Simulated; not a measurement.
# V_O (+2) in a 54-atom cell of SrO (Fm-3m), part 2 of 2

Aim: the structure, spin and electronic states of V_O in SrO (Fm-3m) with charge +2. The model is a cell of 54 host atoms with 1 O taken out.

Plane-wave PAW DFT, r2SCAN; relaxation and single points of a defect supercell at fixed charge in a uniform background.

So far: Starting point; Relaxation, r2SCAN.

### 3. Single point

Level of this step: plane-wave PAW DFT, r2SCAN; single point of a charged defect supercell on the structure relaxed with r2SCAN; PAW set soft_1.

Defect states can disperse in a cell of this size, so the energy is taken again at a 2×2×2 shifted mesh, on the relaxed structure. This run also reports how far each state near the gap is spread.

The sampling is now a 2×2×2 shifted mesh.

Input file qp2.point/input.yaml:

```yaml
crystal:
  checkpoint: "../qp2.relax.run"
  host: checkpoint
total_charge: 2
basis:
  ecutwfc: 500
  xc_grid: 2
hamiltonian:
  xc: r2scan
  pseudopotentials: { kind: paw, paw: { folder: soft_1 } }
kpoints:
  mp_grid: { grid: [2, 2, 2], shift: [0.5, 0.5, 0.5] }
scf:
  occupations: { method: fermi_dirac, width: 0.01 }
  max_iter: 60
output:
  forces: true
  eigenvalues: true
  charged_corrections:
    epsilon: 3.86
    static_epsilon: 21.43
    defect_position: [0.666667, 0.666667, 0.333333]
  eigenstates: { localisation: true }
  populations: true
checkpoint:
  read: "../qp2.relax.run"
  write: "../qp2.point.run"
  compress: false
  write_wavefunctions: false
  write_every: 100000
```

Command:

```
$ dft run input.yaml --threads 4 --pin off --max-ram 15073MiB --backend cpu --events-out ev --progress --plain --runs-dir out
```

Numbers of over 12 decimals in the logs are rounded to 6 here.

Log:

```text
[...]
crystal.checkpoint: the structure is that of <dir>, a `relax` run, at its step 5: its result, under r2scan at a charge of 2 e; 53 atoms read, 0 with a starting moment; crystal.structure_sha256 for this input is
[...]
Crystal: 53 atoms, lattice volume = 886.401 Å³
Basis set: ecut = 500 eV, 22419 PW (Γ), exchange–correlation on 160×160×160 points (8 copies of the dense FFT grid, shifted against one another)
Bands: 265, of which v1, the nominal top of the filled ones, is band 212 counted from 1 (211 counted from 0)
Symmetry: 1 space group operations
[...]
k-points: 4 of 8 (time reversal used)
[...]
SCF iter   1: F=—  HF=-110878.607562 eV  |F-HF|=—  |Δ(HF+E_count)|=         —  Δρ=5.62e-4  dr2=2.95e-3  dr2_τ=1.51e-4  ethr=3.72e-7  ⟨swp⟩=8.8  Hψ=9989  notcnv=0  defer=52
eigensolver tolerance schedule calibrated: the retry pair's looser diagonalisation under-reported the residual by θ = 0.47 (0.12/decade); [...]
[...]
SCF iter   2: F=—  HF=-110878.606967 eV  |F-HF|=—  |Δ(HF+E_count)|=   5.95e-4  Δρ=2.73e-4  dr2=3.11e-4  dr2_τ=1.12e-4  ethr=3.72e-7  ⟨swp⟩=2.0  Hψ=1964  notcnv=0  defer=56
[...]
SCF iter   7: F=-110878.608562 eV  HF=-110878.608562 eV  |F-HF|=2.34e-9  |Δ(HF+E_count)|=   2.66e-8  Δρ=8.76e-7  dr2=8.66e-9  dr2_τ=2.60e-10  ethr=1.68e-11  ⟨swp⟩=4.0  Hψ=3012  notcnv=0
SCF 1 converged in 7 iterations: F = -110878.608562 eV  dr2 = 8.66e-9
[...]
SCF converged after 7 iterations
Free energy (F): -110878.608562 eV
[...]
Internal energy: -110878.608562 eV  (E = F + TS)
E sigma→0 (E₀):  -110878.608562 eV
Fermi energy:    9.165950 eV
[...]
--- Forces (eV/Å), atoms counted from 1 ---
  atom   1  Sr    -0.00264456    -0.00180407    -0.00144580
  atom   2  O     -0.00506399    -0.00144562    -0.00688789
  [... 13 atoms left out ...]
  atom  16  O      0.00037271     0.00718200     0.00522615
  [... 10 atoms left out ...]
  atom  27  Sr    -0.00468736    -0.00237897     0.02362829
  [... 3 atoms left out ...]
  atom  31  Sr    -0.00311412     0.02508087    -0.00185787
  [... 1 atom left out ...]
  atom  33  Sr    -0.02391446     0.00293176     0.00462321
  [... 2 atoms left out ...]
  atom  36  O      0.00701142     0.00147247    -0.00686822
  [... 3 atoms left out ...]
  atom  40  O      0.00565277     0.00058810     0.00537318
  [... 2 atoms left out ...]
  atom  43  Sr     0.02427995    -0.00411872    -0.00314841
  [... 1 atom left out ...]
  atom  45  Sr     0.00605012    -0.02401889     0.00117632
  [... 3 atoms left out ...]
  atom  49  Sr     0.00332000     0.00096176    -0.02459138
  [... 3 atoms left out ...]
  atom  53  O      0.00641773     0.00574226    -0.00142704
  max |Σ_I F_I| component: 1.49e-2 eV/Å
--- Charged-cell corrections in eV (Makov–Payne, q = +2.000 e, ε = 3.860 of the electrons, 21.430 with the ions) ---
[...]
E_corr1          = +2.243317  (monopole, q²α_M/2εL)
  F Makov-Payne    = n/a  (the rows are of the electrons' constant alone; dft place-levels tells what screens the charge)
[...]
--- Band table (eV) ---
[...]
[... further k-points left out ...]
--- Löwdin populations: 53 sites ---
  site symbol       q [e]
     0     Sr      8.3228
     1      O      7.3628
  [... 13 atoms left out ...]
    15      O      7.3722
  [... 10 atoms left out ...]
    26     Sr      8.3169
  [... 3 atoms left out ...]
    30     Sr      8.3169
  [... 1 atom left out ...]
    32     Sr      8.3169
  [... 2 atoms left out ...]
    35      O      7.3722
  [... 3 atoms left out ...]
    39      O      7.3721
  [... 2 atoms left out ...]
    42     Sr      8.3169
  [... 1 atom left out ...]
    44     Sr      8.3169
  [... 3 atoms left out ...]
    48     Sr      8.3169
  [... 3 atoms left out ...]
    52      O      7.3721
  spilling = 0.018081 (of n_electrons = 424.000000)
```

Wall time 1.7 min (4 threads of Arm Neoverse V2, shared host); peak memory 5.3 GiB.

Reading the cycles: dr2 is the Hartree energy of the density residual (eV), the measure of convergence; HF is the Harris–Foulkes estimate of the energy, which meets the free energy F at convergence.

Under r2SCAN at a 2×2×2 shifted mesh the largest force component on this structure is 0.03 eV/Å.

From eigenstates.tsv, first k-point; energies on the run's zero. The participation number counts the atoms that a state is spread over, of 53; bands count from 0.

```csv
spin,band,energy (eV),occupation,participation,largest share on,share
both,206,7.903,2.00,20.0,O6,0.08
both,207,7.920,2.00,16.8,O26,0.11
both,208,7.920,2.00,16.8,O6,0.11
both,209,7.935,2.00,16.8,O4,0.09
both,210,7.986,2.00,18.0,O28,0.08
both,211,7.986,2.00,18.0,O44,0.08
both,212,10.336,0.00,9.3,Sr27,0.13
both,213,12.275,0.00,48.2,Sr35,0.03
both,214,12.275,0.00,48.2,Sr21,0.03
both,215,12.291,0.00,45.6,Sr5,0.04
both,216,12.759,0.00,47.3,Sr9,0.03
```

Under r2SCAN at the first k-point of a 2×2×2 shifted mesh, the highest filled state is spread over 18 of 53 atoms, and the lowest empty one, 2.35 eV above it, is spread over 9 of 53 atoms.

Löwdin populations of the atoms near the centre, and their excess over far atoms of the same element, which can also hold differences between inequivalent host sites (the log counts sites from 0):

```csv
atom,distance from the centre (Å),electrons,excess
Sr33,2.70,8.317,-0.005
Sr45,2.70,8.317,-0.005
Sr49,2.71,8.317,-0.005
Sr27,2.71,8.317,-0.005
Sr31,2.72,8.317,-0.005
Sr43,2.72,8.317,-0.005
O53,3.52,7.372,0.002
O40,3.52,7.372,0.002
```

From the caveats of place-levels on the r2SCAN run of this state at a 2×2×2 shifted mesh, each cut to its opening words:

- charge +2: it parts from the run that its charge is read beside by 2 carriers, of which the mean alone is read, by its potential at epsilon 3.86, taken for that of held [...]
- charge +2: its alignment with the host at atomic sites is doubtful: the cell is too small to show whether the defect's potential has decayed: take a larger one

### 4. Summary of results

| Item | Value |
| --- | --- |
| charge | +2 |
| total moment | none, the run has no spin polarisation |
| energy gained in the first finished relaxation of this state as set up | 1.92 eV, from the randomly displaced start |
| largest displacement from the ideal sites | 0.17 Å |
| atoms nearest to the centre | Sr 2.70, Sr 2.70, Sr 2.71, Sr 2.71, Sr 2.72, Sr 2.72 Å |
| correction by place-levels, image charge and alignment (r2SCAN) | 0.36 eV |
| highest filled state at the first k-point | spread over 18 of 53 atoms |
| lowest empty state at the first k-point | 2.35 eV above it, spread over 9 of 53 atoms |

At charge +2 the cell relaxes by 1.92 eV from its start (a figure that depends in part on that start) in its first finished relaxation; after the last one (r2SCAN) atoms stand up to 0.17 Å from the ideal sites; at the first k-point the highest filled state is spread over 18 of 53 atoms and the lowest empty one lies 2.35 eV above it. place-levels (r2SCAN) holds charge +2 at 0 μB, and puts (+2/+1) at 1.57 eV above the valence top, with a gap of 3.78 eV. The energy fell by 1.918 eV from the randomly displaced start; against the sites as typed, Sr31 ends farthest off, by 0.17 Å, once the mean shift is taken out. Against a neutral run at the same places, place-levels reads the difference in charge as narrow (1.19 Å where it is widest against the cell, wide from 1.52 Å); the carrier so read can be that of either run. Keep in mind: r2SCAN makes the gap too small and tends to spread out bound carriers.

[Logs are printed without paths, hosts, clocks, repeated set-up lines and the standing remarks that a program may print on its own settings, such as how far it seeks lower states.]

[Hosts, paths, dates, database ids (printed as entryN), source tags and the programs' standing remarks are cut or masked in the printed files.]

[A defect's name tells the site on which it was built; relaxed atoms can leave that site.]

[For some hosts the program warned that the k-mesh of the response run may be too coarse for force constants and the static dielectric constant; such warnings are not shown here.]
